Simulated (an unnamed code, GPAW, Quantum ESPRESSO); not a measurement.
# Bands by layer and vacuum level of bilayer T-SnBr2, part 6 of 7

Aim: the bands that angle-resolved photoemission would see on bilayer T-SnBr2, and the vacuum level. Spin–orbit coupling is left out of the bands unless a step names it.

unnamed code, Quantum ESPRESSO 7.5 and GPAW 26.7.0; DFT, LDA, plane-wave PAW, default files, scalar-relativistic (the session's first sound run).

So far. Step 3 (Relaxing the atoms): Moves this large partly reflect the lattice, which isn't this functional's own: the parent crystal stands at -2.1 GPa. Step 4 (Layer-resolved bands, DOS and potential): The largest force component on a free atom is 0.070 eV/Å. The relaxation held a dispersion term that this run leaves out, so the two needn't agree; the term doesn't enter the levels.

**9. GPAW, plane waves**

This step: DFT, LDA, PAW datasets of GPAW, plane waves, scalar-relativistic (GPAW 26.7.0).

GPAW, with its own PAW datasets and plane waves, is a further check on the main run's cell.

The input, run.py:

```python
import json
import numpy as np
from ase import Atoms
from ase.parallel import paropen
from gpaw import GPAW, PW, FermiDirac, Mixer, MixerDif, setup_paths

atoms = Atoms(['Br', 'Sn', 'Br', 'Br', 'Sn', 'Br'],
              cell=[[4.32981, 0.0, 0.0], [-2.164905, 3.749725, 0.0], [0.0, 0.0, 24.905507]],
              scaled_positions=[[0.333333, 0.666667, 0.675628], [0.0, 0.0, 0.612621], [0.666667, 0.333333, 0.549715], [0.333333, 0.666667, 0.450285], [-0.0, -0.0, 0.387379], [0.666667, 0.333333, 0.324372]],
              pbc=(True, True, True))
params = dict(mode=PW(420),
              xc='LDA',
              kpts={'size': (6, 6, 1), 'gamma': True},
              occupations=FermiDirac(0.02),
              nbands=-12,
              maxiter=200,
              txt='gs.txt',
              mixer=Mixer(0.05, 8, 80))
atoms.calc = calc = GPAW(**params)
atoms.get_potential_energy()
ef = calc.get_fermi_level()
nk, ns = len(calc.get_ibz_k_points()), calc.get_number_of_spins()
out = dict(free=atoms.get_potential_energy(force_consistent=True), ef=ef, nel=calc.get_number_of_electrons(), cell=atoms.cell[:], frac=atoms.get_scaled_positions(wrap=False),
           eig=[[calc.get_eigenvalues(k, s) for k in range(nk)] for s in range(ns)], forces=atoms.get_forces(apply_constraint=False))
out['v'] = calc.get_electrostatic_potential().mean(axis=(0, 1))
out['site_potential'] = calc.get_atomic_electrostatic_potentials()
dos = calc.dos(shift_fermi_level=False)
e = ef + np.arange(-30, 12, 0.05)
out['e'], out['dos'] = e - ef, dos.raw_dos(e, width=0.12)
kpts = [[0.333333, 0.333333, 0.0], [0.316667, 0.316667, 0.0], [0.3, 0.3, 0.0], [0.283333, 0.283333, 0.0], ..., [0.35, 0.3, 0.0]]  # list cut here
bands = calc.fixed_density(kpts=kpts, symmetry='off', txt='bands.txt', convergence={'bands': -3})
out['band_e'] = [[bands.get_eigenvalues(k, s) for k in range(len(kpts))] for s in range(ns)]
bands.write('bands.gpw', mode='all')
with paropen('out.json', 'w') as f:
    json.dump(out, f, default=lambda a: a.tolist())
```

On the command line:

```bash
OMP_NUM_THREADS=1 mpirun -n 4 gpaw python run.py > run.log
```

Numbers of over 12 decimals in the logs are rounded to 6 here.

What it wrote:

```text
__  _  _
 | _ |_)|_||  |
 |__||  | ||/\| - 26.7.0

units:  Angstrom and eV
cores:  4
OpenMP: True

Versions:

Paths:

Git-hashes:

OMP_NUM_THREADS: 1

Environment variables:
  GPAW_CPUPY:          False
  GPAW_DEBUG:          False
  GPAW_MPI_BACKEND:    cgpaw
  GPAW_MPI_OPTIONS:    None
  GPAW_NO_C_EXTENSION: False
  GPAW_NO_GPU_MPI:     False
  GPAW_TRACE:          False
  GPAW_USE_GPUS:       False

Input parameters:
  mode=PW(ecut=420.0),
  kpts=MonkhorstPack(size=(6, 6, 1), gamma=True),
  maxiter=200,
  mixer=Pulay(name='pulay', nmaxold=8, beta=0.05, weight=80, sigma=0.015, g_ss=None),
  nbands=-12,
  occupations=Occupations(name='fermi-dirac', width=0.02, fixmagmom=False),
  xc=XC(name='LDA')

Diagonalizing LCAO Hamiltonian
Converting LCAO to pw mode

         Br

       Sn
             Br

         Br

       Sn
             Br

Atoms  # Å, Bohr magnetons
|   | symbol |         x |        y |         z |    initial magnetic moments |
|---|--------|-----------|----------|-----------|-----------------------------|
| 0 |     Br | -0.000002 | 2.499818 | 16.826858 | ( 0.0000,  0.0000,  0.0000) |
| 1 |     Sn |  0.000000 | 0.000000 | 15.257637 | ( 0.0000,  0.0000,  0.0000) |
| 2 |     Br |  2.164907 | 1.249907 | 13.690931 | ( 0.0000,  0.0000,  0.0000) |
| 3 |     Br | -0.000002 | 2.499818 | 11.214576 | ( 0.0000,  0.0000,  0.0000) |
| 4 |     Sn |  0.000000 | 0.000000 |  9.647870 | ( 0.0000,  0.0000,  0.0000) |
| 5 |     Br |  2.164907 | 1.249907 |  8.078649 | ( 0.0000,  0.0000,  0.0000) |

Unit cell  # Å
| periodic |         x |        y |         z |   lengths |     angles |
|----------|-----------|----------|-----------|-----------|------------|
|      yes |  4.329810 | 0.000000 |  0.000000 |  4.329810 |  90.000000 |
|      yes | -2.164905 | 3.749725 |  0.000000 |  4.329810 |  90.000000 |
|      yes |  0.000000 | 0.000000 | 24.905507 | 24.905507 | 120.000003 |

Number of symmetries: 2
Symmetry operations  # r_c * U_cc + t_c -> r_c
|   | kind |            matrix            |
|---|------|------------------------------|
| 0 |  E   |  1, 0, 0,  0, 1, 0,  0, 0, 1 |
| 1 |  i   | -1, 0, 0,  0,-1, 0,  0, 0,-1 |

BZ-sampling:
  Number of BZ points: 36
  Number of IBZ points: 20

  Monkhorst-Pack size: [6, 6, 1]
  Monkhorst-Pack shift: [0.083333, 0.083333, 0.0]

K-points  # in reciprocal-cell coordinates
|     |                                coordinates |     weight |
|-----|--------------------------------------------|------------|
|   0 | (  0.00000000,   0.00000000,   0.00000000) | 0.02777778 |
|   1 | (  0.00000000,   0.16666667,   0.00000000) | 0.05555556 |
|   2 | (  0.00000000,   0.33333333,   0.00000000) | 0.05555556 |
|   3 | (  0.00000000,   0.50000000,   0.00000000) | 0.02777778 |
|   4 | (  0.16666667,  -0.33333333,   0.00000000) | 0.05555556 |
|   5 | (  0.16666667,  -0.16666667,   0.00000000) | 0.05555556 |
|   6 | (  0.16666667,   0.00000000,   0.00000000) | 0.05555556 |
|   7 | (  0.16666667,   0.16666667,   0.00000000) | 0.05555556 |
|   8 | (  0.16666667,   0.33333333,   0.00000000) | 0.05555556 |
|   9 | (  0.16666667,   0.50000000,   0.00000000) | 0.05555556 |
| ... |                                            |            |
|  19 | (  0.50000000,   0.50000000,   0.00000000) | 0.02777778 |

Plane wave coefficients: 7937
Cutoff: 420.0 eV

Spin-components: 1 (collinear spins)
Bands:           40
Projectors:      32
Spin-degeneracy: 2
Datatype:        complex128

  Storage: CPU
  Wave functions: 101_593_600 bytes (25_398_400 per core)
  Projectors: 66_035_840 bytes (16_508_960 per core)

Parallelization:
  kpt:    4
  domain: 1
  band:   1

Density:
  Valence electrons: 56.0
  Components: 1
  Grid points: [ 21  21 120]
  Charge: 0.0  # |e|

Potential:
  Grid points: [ 21  21 120]

species:
  Br:
    name:    Bromine
    Z:       35.0
    valence: 7
    core:    28
    charge:  0.0  # [|e|]
    file:    Br.LDA.gz
    compensation charges:
      type: gauss
      rc: 0.35  # [Å]
      lmax: 2
    cutoffs:
      filter: 1.98  # [Å]
      core: 2.38  # [Å]
    projectors
    | kind |    occ | energy [eV] | rcut [Å] |
    |------|--------|-------------|----------|
    |   4s |  2.000 |     -20.306 |    1.111 |
    |   4p |  5.000 |      -8.003 |    1.111 |
    |    s |        |       6.906 |    1.111 |
    |    p |        |      19.208 |    1.111 |
    |    d |        |       0.000 |    1.111 |

    Using partial waves for Br as LCAO basis

  Sn:
    name:    Tin
    Z:       50.0
    valence: 14
    core:    36
    charge:  0.0  # [|e|]
    file:    Sn.LDA.gz
    compensation charges:
      type: gauss
      rc: 0.38  # [Å]
      lmax: 2
    cutoffs:
      filter: 2.23  # [Å]
      core: 2.35  # [Å]
    projectors
    | kind |    occ | energy [eV] | rcut [Å] |
    |------|--------|-------------|----------|
    |   5s |  2.000 |     -10.799 |    1.201 |
    |   5p |  2.000 |      -3.869 |    1.270 |
    |   4d | 10.000 |     -25.910 |    1.185 |
    |    s |        |      16.413 |    1.201 |
    |    p |        |      23.342 |    1.270 |
    |    d |        |       1.302 |    1.185 |

    Using partial waves for Sn as LCAO basis

Reference energy: -618981.351175  # eV

eigensolver:
  PPCG
  Converge bands: occupied
  niter=2

density mixing:
  Pulay-Mixer
  Linear mixing parameters: 0.05
  Old densities: 8
  Fourier metric: weight=80, sigma=0.015

occupation numbers:
  Fermi-Dirac:
    width: 0.0200  # eV

poisson solver:
  ecut: 3360.0  # eV

xc functional:
  name: None

convergence criteria:
- Maximum [total energy] change in last 3 cyles: 0.0005 eV / valence electron
- Maximum integral of absolute [dens]ity change: 0.0001 electrons / valence electron
- Maximum integral of absolute [eigenst]ate change: 4e-08 eV^2 / valence electron
maximum number of iterations: 200

SCF iterations
|iter     |      energy | eigst |  dens |
|---------|-------------|-------|-------|
|iter:   1|  -22.239584 | -0.10 |       |
|iter:   2|  -22.169200 | -1.85 | -1.34 |
|iter:   3|  -21.851735 | -2.22 | -1.40 |
|iter:   4|  -21.838308 | -2.37 | -1.67 |
|iter:   5|  -21.799135 | -3.09 | -1.81 |
|iter:   6|  -21.800755 | -3.55 | -2.10 |
|iter:   7|  -21.804609c| -3.40 | -2.21 |
|iter:   8|  -21.795818c| -3.58 | -2.28 |
|iter:   9|  -21.795882c| -4.91 | -3.05 |
|iter:  10|  -21.795731c| -6.12 | -3.05 |
|iter:  11|  -21.795659c| -6.14 | -3.33 |
|iter:  12|  -21.795659c| -7.26 | -4.12c|
|iter:  13|  -21.795658c| -7.59c| -4.23c|

Converged in 13 steps
Energy contributions relative to reference atoms: (reference = -618981.351175)

Energy contributions:
  Kinetic:          34.794934
  Coulomb:         -35.584922
  Zero:             -0.064517
  External:          0.000000
  Xc:              -20.941153
  Entropy:          -0.000000
  Spinorbit:         0.000000
  ----------------------------
  Free energy:     -21.795658
  Extrapolated:    -21.795658

dipole moment: (-14.830232, -25.686712, -0.000046)  # |e|*Ang

Fermi level: -1.143
Eigenvalues  # (at kpt = [0.000, 0.000, 0.000])
| band index |      eig [eV] | occ [0-2] |
|------------|---------------|-----------|
|          0 |       -22.895 |     2.000 |
|        ... |               |           |
|         20 |        -4.256 |     2.000 |
|         21 |        -4.191 |     2.000 |
|         22 |        -4.191 |     2.000 |
|         23 |        -4.067 |     2.000 |
|         24 |        -4.067 |     2.000 |
|         25 |        -3.798 |     2.000 |
|         26 |        -3.358 |     2.000 |
|         27 |        -2.579 |     2.000 |
|         28 |        -0.638 |     0.000 |
|         29 |        -0.404 |     0.000 |
|         30 |         0.959 |     0.000 |
|         31 |         0.959 |     0.000 |
|         32 |         1.187 |     0.000 |
|         33 |         1.187 |     0.000 |
|         34 |         3.542 |     0.000 |
|         35 |         3.605 |     0.000 |
|        ... |               |           |
|         39 |         5.413 |     0.000 |

Gap: 1.446 eV
Transition (v -> c):
  (s=0, k=14, n=27, [0.33, 0.33, 0.00]) -> (s=0, k=0, n=28, [0.00, 0.00, 0.00])
Direct/indirect transitions are different
Direct gap: 1.940 eV
Transition at: (s=0, k=0, n=27, [0.00, 0.00, 0.00])

Forces  # eV/Ang
|        x |        y |        z |
|----------|----------|----------|
|  0.00000 |  0.00001 |  0.06849 |  # Br   0
|  0.00000 | -0.00001 |  0.05238 |  # Sn   1
|  0.00000 | -0.00000 |  0.03618 |  # Br   2
| -0.00000 |  0.00000 | -0.03618 |  # Br   3
| -0.00000 |  0.00001 | -0.05238 |  # Sn   4
| -0.00000 | -0.00001 | -0.06849 |  # Br   5

```

This step gave:

* free energy: -21.80 eV
* Fermi energy: -1.143 eV
* gap on the k-mesh: 1.446 eV
* ionisation potential, upper face: 6.186 eV
* upper vacuum level less the lowest empty level (Kohn–Sham affinity): 4.740 eV
* ionisation potential, lower face: 6.186 eV

A(k,E), total over k along the path and E. Zero: valence-band maximum.

Ten even steps from '_' (0.2 eV⁻¹) to '@' (7.9 eV⁻¹), each cell a mean:
```
____..::::::------::::......::::----::..............__....__
____________________....::....________................______
__________________________________________..::::::......____
++==------::::..____________________..--======--==========++
==========--------::::........::--====--::..........::--====
____....::----------============--::..............::::..____
____________..::--....______....::::::::::::::::....________
__________________::::::..::::::..__________________________
______________________......________________________________
____________________________________________________________
............__________________________________________......
......::::::::::::::::......::::::::::::::::::::::::::::....
....____............::::::::::......................____....
----------------====++******++==============----------------
----------==++++**##%%@@@@@@%%##**++==============----------
::::::------====++==--::..::--==++++++==========--------::::
++==========----::..__________....::::::------------======++
--------::::..______________________....::::::::::::::------
______________________________________________....__________
____________________________________________________________
____________________..........______________________________
..........::::::::::..........::::::::::::..................
```
Columns: k along the path (Å⁻¹) from 0 to 2.29; rows upwards: E (eV) from -6.76 to 6.27.

Peaks of A(k,E) at the labelled points: for each region the eleven nearest the zero at most, each over 6 % of that point's highest, and the highest may be left out; weight and spread sum the levels within three half widths or 0.3 eV, so near peaks share levels. Peaks of the spectral function, the first 40 of 77 rows:

```csv
point,weight on,E (eV),A (1/eV),weight near the peak,rms spread of levels (eV)
K,total,-4.1,4.024,5,0.244
K,total,-3.62,5.585,6,0.336
K,total,-3.18,2.758,4,0.206
K,total,-2.32,3.72,2,0
K,total,-1.66,3.624,2,0
K,total,-0.52,1.995,2,0.258
K,total,-0.02,1.927,2,0.258
K,total,3.64,4.093,5,0.235
K,total,4.1,6.018,6,0.258
K,top,-4.08,1.026,1.472,0.231
K,top,-3.62,1.814,1.762,0.316
K,top,-2.34,1.262,0.699,0
K,top,-1.66,0.948,0.503,0
K,top,-0.52,0.652,0.637,0.258
K,top,-0.02,0.59,0.637,0.258
K,top,3.64,1.501,1.782,0.239
K,top,4.1,2.036,2.077,0.26
K,middle,-4.1,1.971,2.055,0.251
K,middle,-3.62,1.958,2.477,0.357
K,middle,-3.18,1.087,1.413,0.216
K,middle,-2.32,1.197,0.603,0
K,middle,-1.66,1.727,0.994,0
K,middle,-0.52,0.69,0.725,0.257
K,middle,-0.02,0.747,0.725,0.257
K,middle,3.64,1.091,1.435,0.224
K,middle,4.1,1.946,1.846,0.248
Γ,total,-6.26,2.836,2,0.075
Γ,total,-2.12,10.14,10,0.224
Γ,total,-1.32,2.737,2,0.22
Γ,total,-0.5,1.99,1,0
Γ,total,1.6,2.553,2,0.117
Γ,total,3.14,4.912,4,0.114
Γ,total,5.66,3.256,2,0.032
Γ,top,-6.26,1.087,0.77,0.075
Γ,top,-2.12,3.338,2.792,0.199
Γ,top,-1.3,0.997,0.794,0.22
Γ,top,-0.5,0.553,0.265,0
Γ,top,1.52,0.777,0.6,0.117
Γ,top,3.18,1.914,1.566,0.114
Γ,top,5.66,1.227,0.769,0.031
```

The planar mean, electrostatic potential oscillates, so the rows of the table below give means over windows of 1.82 Å about each position, cut where the curve ends. Its maxima inside the range that stand out by 2 % of the span (Å: eV): 8.8: -1.69, 10.5: -1.75, 12.5: 4.76, 14.4: -1.75, 16.1: -1.69. Its minima: 8.1: -7.79, 9.7: -9.91, 11.2: -7.84, 13.7: -7.84, 15.3: -9.91, 16.8: -7.79.

From the valence-band maximum. The planar mean, electrostatic potential by z; means over each step:

```csv
z (Å),"planar mean, electrostatic potential (eV)"
0.91,6.19
2.73,6.19
4.55,6.18
6.37,5.69
8.19,-3.27
10.01,-5.54
11.83,-0.455
13.65,-2.80
15.47,-5.38
17.29,-0.985
19.11,6.10
20.93,6.19
22.75,6.19
24.57,6.19
```

The DOS has structure finer than the step of the table below, so its rows give means over 1 eV, whole bins alone (the curve runs from -22.2 to 6.19 eV). Peaks (eV: height): -20.8: 92.3, -14.3: 17.6, -1.8: 11.3.

Table of DOS by E, zero at the valence-band maximum; means over each step:

E (eV), DOS (states/eV/cell) and a bar:
```
      -21       20.0 ##############################
      -20        0.0 
      -19        0.0 
      -18        0.0 
      -17        0.0 
      -16        0.0 
      -15        2.3 ###
      -14        5.7 #########
      -13        0.0 
      -12        0.0 
      -11        0.0 
      -10        0.0 
       -9        0.0 
       -8        0.0 
       -7        3.2 #####
       -6        0.8 #
       -5        0.1 
       -4        4.3 ######
       -3        6.6 ##########
       -2        8.8 #############
       -1        2.0 ###
        0        2.3 ###
        1        0.0 
        2        1.1 ##
        3        4.5 #######
        4        6.0 #########
        5        0.7 #
```

Levels are drawn here with a half width of 0.2 eV, so heights of A(k,E) don't compare between steps with other widths.

**10. Cross-check between programs**

Each program ran the same cell and functional with its own potentials and basis. Levels are from each run's zero of energy.

```csv
quantity,unnamed code,QE,GPAW
"ionisation potential, upper face (eV)",6.19,6.19,6.19
level at K (eV),-2.33,-2.33,-2.33
level at K (eV),-1.65,-1.65,-1.65
level at K (eV),-0.52,-0.52,-0.52
level at K (eV),0.00,0.00,0.00
level at Γ (eV),-1.27,-1.27,-1.27
level at Γ (eV),-0.49,-0.49,-0.49
level at Γ (eV),1.45,1.45,1.45
level at Γ (eV),1.69,1.68,1.68
level at M (eV),-1.93,-1.93,-1.94
level at M (eV),-1.81,-1.81,-1.82
level at M (eV),-0.70,-0.70,-0.70
level at M (eV),-0.60,-0.60,-0.60
```

(Continued in part 7 of 7.)

[Logs are printed without paths, hosts, clocks, repeated set-up lines and the standing remarks that a program may print on its own settings, such as how far it seeks lower states.]

[Hosts, paths, dates, database ids (printed as entryN), source tags and the programs' standing remarks are cut or masked in the printed files.]

[Maps of the electrostatic potential energy from the unnamed code leave out the sawtooth potential of an applied field or a dipole correction, so their vacuum need not be flat; work functions include it.]
